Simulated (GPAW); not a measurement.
**Energy-loss spectra of CaS (Oldhamite) at finite momentum**

What would EELS show for CaS (Oldhamite) at finite q? The cell comes from an older database entry, whose edges can differ from later determinations, mostly by under a per cent.

Main program and level: GPAW 26.7.0; DFT, RPBE, plane-wave PAW (GPAW data sets), scalar-relativistic, linear-response TDDFT with the ALDA kernel, finite momentum transfer.

Most raw output is cut from this account.

The database entry behind the starting cell differs from later determinations by our own check (0.1 to 0.3 % short, probably kX units), so it need not match the best structure at ambient conditions.

## Step 1: Set-up

The structure is cubic, space group Fm-3m (No. 225). The conventional cell has a = 5.686 Å, b = 5.686 Å, c = 5.686 Å, α = 90.00°, β = 90.00°, γ = 90.00°. Nearest to Ca lie 6 S at 2.84 Å. Nearest to S lie 6 Ca at 2.84 Å. Farther neighbours and most contacts between anions are not listed.

## Step 2: Ground state

The self-consistent density comes first; it also tells whether there is a gap, which decides the occupations and the need for a Drude term.

This step: DFT, RPBE, plane-wave PAW (GPAW data sets), scalar-relativistic, ground state (GPAW 26.7.0).

Contents of gs.py:

```python
from ase import Atoms
from ase.dft.bandgap import bandgap
from gpaw import GPAW, PW, FermiDirac

atoms = Atoms(['Ca', 'S'],
              cell=[[0.000000000000, 2.843000000000, 2.843000000000],
                    [2.843000000000, 0.000000000000, 2.843000000000],
                    [2.843000000000, 2.843000000000, 0.000000000000]],
              scaled_positions=[[0.000000000000, 0.000000000000, 0.000000000000],
                                [0.500000000000, 0.500000000000, 0.500000000000]],
              pbc=[True, True, True])
atoms.calc = GPAW(mode=PW(400), xc='RPBE', kpts={'size': (7, 7, 7), 'gamma': True},
                  occupations=FermiDirac(0.05), maxiter=150, txt='gs.txt')
print('energy (eV)', atoms.get_potential_energy())
print('Fermi level (eV)', atoms.calc.get_fermi_level())
print('valence electrons', atoms.calc.get_number_of_electrons())
print('gap (eV)', bandgap(atoms.calc, output=None)[0])
print('direct gap (eV)', bandgap(atoms.calc, direct=True, output=None)[0])
atoms.calc.write('gs.gpw')
```

Command:

```bash
$ OMP_NUM_THREADS=1 python gs.py
```

Elapsed: 4.3 s, on 1 thread of Arm Neoverse V1, shared host; peak memory 0.15 GiB.

Numbers from this step:

| Item | Value |
| --- | --- |
| energy | -9.818 eV |
| Fermi energy | 5.920 eV |
| gap on the k-mesh | 3.006 eV |
| direct gap on the mesh | 3.891 eV |
| electrons | 16 |

There is a gap, 3.01 eV on this mesh (points off the mesh can give less).

## Step 3: Bands for the response

The response needs many more empty bands than the density does.

This step: DFT, RPBE, plane-wave PAW (GPAW data sets), scalar-relativistic, bands at fixed density (GPAW 26.7.0).

Contents of nscf.py:

```python
from ase.dft.bandgap import bandgap
from gpaw import GPAW, FermiDirac

calc = GPAW('gs.gpw').fixed_density(kpts={'size': (16, 16, 16), 'gamma': True}, nbands=38, convergence={'bands': 32},
                                    occupations=FermiDirac(0.001), txt='nscf.txt')
print('gap (eV)', bandgap(calc, output=None)[0])
print('direct gap (eV)', bandgap(calc, direct=True, output=None)[0])
print('top band over the Fermi level (eV)', min(calc.get_eigenvalues(kpt=k)[31] for k in range(len(calc.get_ibz_k_points()))) - calc.get_fermi_level())
calc.write('full.gpw', mode='all')
```

Command:

```bash
$ OMP_NUM_THREADS=1 python nscf.py
```

Elapsed: 81 s, on 1 thread; peak memory 0.24 GiB.

Numbers from this step:

| Item | Value |
| --- | --- |
| gap on the k-mesh | 2.497 eV |
| direct gap on the mesh | 3.299 eV |

## Step 4: Loss with ALDA

ALDA on top of RPA lets exchange and correlation respond too.

This step: DFT, RPBE, plane-wave PAW (GPAW data sets), scalar-relativistic, linear-response TDDFT with the ALDA kernel, finite momentum transfer (GPAW 26.7.0).

Contents of eels.py:

```python
import numpy as np
from gpaw.response.df import DielectricFunction

df = DielectricFunction('full.gpw', frequencies={'type': 'nonlinear', 'domega0': 0.03, 'omega2': 8},
                        ecut=30,
                        eta=0.15,
                        nbands=32,
                        txt='df.txt')
for i, q_c in enumerate([[0.2500000000, 0.0000000000, 0.0000000000], [0.5000000000, 0.0000000000, 0.0000000000]]):
    df.get_eels_spectrum(xc='ALDA', q_c=np.array(q_c), filename=f'eels_{i}.csv')
```

Command:

```bash
$ OMP_NUM_THREADS=1 python eels.py
```

The job ended after 34 s (1 thread; peak memory 0.32 GiB).

Numbers from this step:

| Property | Result |
| --- | --- |
| centre of weight of the strongest loss peak in the window | 17.90 eV |

The loss function −Im 1/ε(q,E) has structure finer than the step of the table below, so its rows give means over 0.5 eV, whole bins alone (the curve runs from 0 to 25.8 eV). Peaks (eV: height): q = 0.48 Å⁻¹ 13.17: 0.954, 18.62: 1.28; q = 0.96 Å⁻¹ 12.92: 0.72, 17.94: 1.35, 19.33: 1.41, 20.95: 1.49.

The momentum lies along (-0.58, 0.58, 0.58); shown as far as the bands summed reach, 26 eV. Table of loss function −Im 1/ε(q,E) by energy loss; means over each step:

```tsv
energy loss (eV)	q = 0.48 Å⁻¹	q = 0.96 Å⁻¹
0.5	5.9e-4	4.7e-4
1.0	0.00122	9.5e-4
1.5	0.00190	0.00147
2.0	0.00271	0.00206
2.5	0.00376	0.00276
3.0	0.00542	0.00371
3.5	0.0105	0.00578
4.0	0.0313	0.0115
4.5	0.0505	0.0187
5.0	0.0655	0.0285
5.5	0.0778	0.0503
6.0	0.100	0.0886
6.5	0.125	0.115
7.0	0.152	0.141
7.5	0.179	0.172
8.0	0.208	0.209
8.5	0.257	0.236
9.0	0.302	0.273
9.5	0.407	0.302
10.0	0.539	0.311
10.5	0.514	0.363
11.0	0.497	0.412
11.5	0.500	0.404
12.0	0.563	0.484
12.5	0.699	0.647
13.0	0.905	0.695
13.5	0.865	0.615
14.0	0.800	0.500
14.5	0.836	0.441
15.0	0.850	0.419
15.5	0.787	0.476
16.0	0.737	0.580
16.5	0.789	0.618
17.0	0.826	0.630
17.5	1.07	0.860
18.0	1.24	1.28
18.5	1.26	1.18
19.0	1.25	1.30
19.5	1.22	1.37
20.0	1.08	1.20
20.5	0.896	1.24
21.0	0.805	1.44
21.5	0.745	1.38
22.0	0.751	1.35
22.5	0.776	1.15
23.0	0.541	0.688
23.5	0.425	0.554
24.0	0.389	0.503
24.5	0.404	0.495
25.0	0.427	0.443
25.5	0.424	0.430
```

## Step 5: Loss at finite momentum

At finite momentum transfer the loss function −Im 1/ε shows plasmons and single-particle transitions.

This step: DFT, RPBE, plane-wave PAW (GPAW data sets), scalar-relativistic, RPA, finite momentum transfer (GPAW 26.7.0).

Contents of eels.py:

```python
import numpy as np
from gpaw.response.df import DielectricFunction

df = DielectricFunction('full.gpw', frequencies={'type': 'nonlinear', 'domega0': 0.03, 'omega2': 8},
                        ecut=30,
                        eta=0.15,
                        nbands=32,
                        txt='df.txt')
for i, q_c in enumerate([[0.0625000000, 0.0000000000, 0.0000000000], [0.1250000000, 0.0000000000, 0.0000000000], [0.1875000000, 0.0000000000, 0.0000000000], [0.3750000000, 0.0000000000, 0.0000000000], [0.5000000000, 0.0000000000, 0.0000000000]]):
    df.get_eels_spectrum(xc='RPA', q_c=np.array(q_c), filename=f'eels_{i}.csv')
```

Command:

```bash
$ OMP_NUM_THREADS=1 python eels.py
```

Run time: 95 s. Hardware: 1 thread; peak memory 0.23 GiB.

The loss function −Im 1/ε(q,E) has structure finer than the step of the table below, so its rows give means over 1 eV, whole bins alone (the curve runs from 0 to 25.8 eV). Peaks (eV: height): q = 0.12 Å⁻¹ 10.2: 0.711, 15.1: 1.28, 18.0: 1.35, 22.4: 0.741; q = 0.24 Å⁻¹ 15.1: 1.18, 17.9: 1.33, 22.6: 0.785; q = 0.36 Å⁻¹ 15.0: 1.05, 17.8: 1.25, 22.6: 0.848; q = 0.72 Å⁻¹ 13.0: 0.900, 19.3: 1.12, 22.7: 0.973; q = 0.96 Å⁻¹ 13.0: 0.651, 22.6: 1.55.

The momentum lies along (-0.58, 0.58, 0.58); shown as far as the bands summed reach, 26 eV. The loss function −Im 1/ε(q,E) by energy loss; means over each step:

```tsv
energy loss (eV)	q = 0.12 Å⁻¹	q = 0.24 Å⁻¹	q = 0.36 Å⁻¹	q = 0.72 Å⁻¹	q = 0.96 Å⁻¹
1	0.00143	0.00137	0.00128	0.00101	8.4e-4
2	0.00333	0.00314	0.00290	0.00221	0.00181
3	0.0105	0.00832	0.00656	0.00420	0.00330
4	0.0485	0.0444	0.0375	0.0155	0.00989
5	0.0842	0.0774	0.0684	0.0422	0.0247
6	0.119	0.116	0.108	0.0790	0.0703
7	0.157	0.155	0.152	0.127	0.117
8	0.196	0.200	0.205	0.205	0.180
9	0.292	0.294	0.297	0.286	0.238
10	0.605	0.586	0.548	0.396	0.282
11	0.660	0.614	0.556	0.444	0.362
12	0.544	0.555	0.569	0.547	0.438
13	0.779	0.810	0.845	0.850	0.609
14	1.06	1.01	0.939	0.689	0.478
15	1.16	1.09	0.981	0.584	0.374
16	0.927	0.860	0.778	0.608	0.468
17	0.803	0.814	0.808	0.661	0.492
18	1.25	1.20	1.14	1.02	0.869
19	1.12	1.12	1.12	1.08	0.974
20	0.974	1.00	1.02	1.06	1.03
21	0.682	0.712	0.763	0.928	1.12
22	0.617	0.644	0.697	0.830	1.27
23	0.617	0.655	0.714	0.848	1.22
24	0.385	0.415	0.463	0.577	0.789
25	0.393	0.424	0.473	0.531	0.688
```

## Step 6: Summary of results

```json
{
  "centre of weight of the strongest loss peak in the window (loss with ALDA, q = 0.48 per Å)": "17.9 eV"
}
```

**Reading.** At q = 0.48 Å⁻¹ the loss function has distinct maxima near 13.2 eV, 14.7 eV, 18.6 eV and 22.4 eV. Heights and fine structure depend on the k-mesh and the broadening typed. The window ends at 26 eV, and stronger loss can lie above it. Excitons are missing, and the RPBE gap shifts the onset of loss.

[Machine, clock and banner lines and Python warnings are left out of the logs.]

[Logs are printed without paths, hosts, clocks, repeated set-up lines and the standing remarks that a program may print on its own settings, such as how far it seeks lower states.]

[Hosts, paths, dates, database ids (printed as entryN), source tags and the programs' standing remarks are cut or masked in the printed files.]
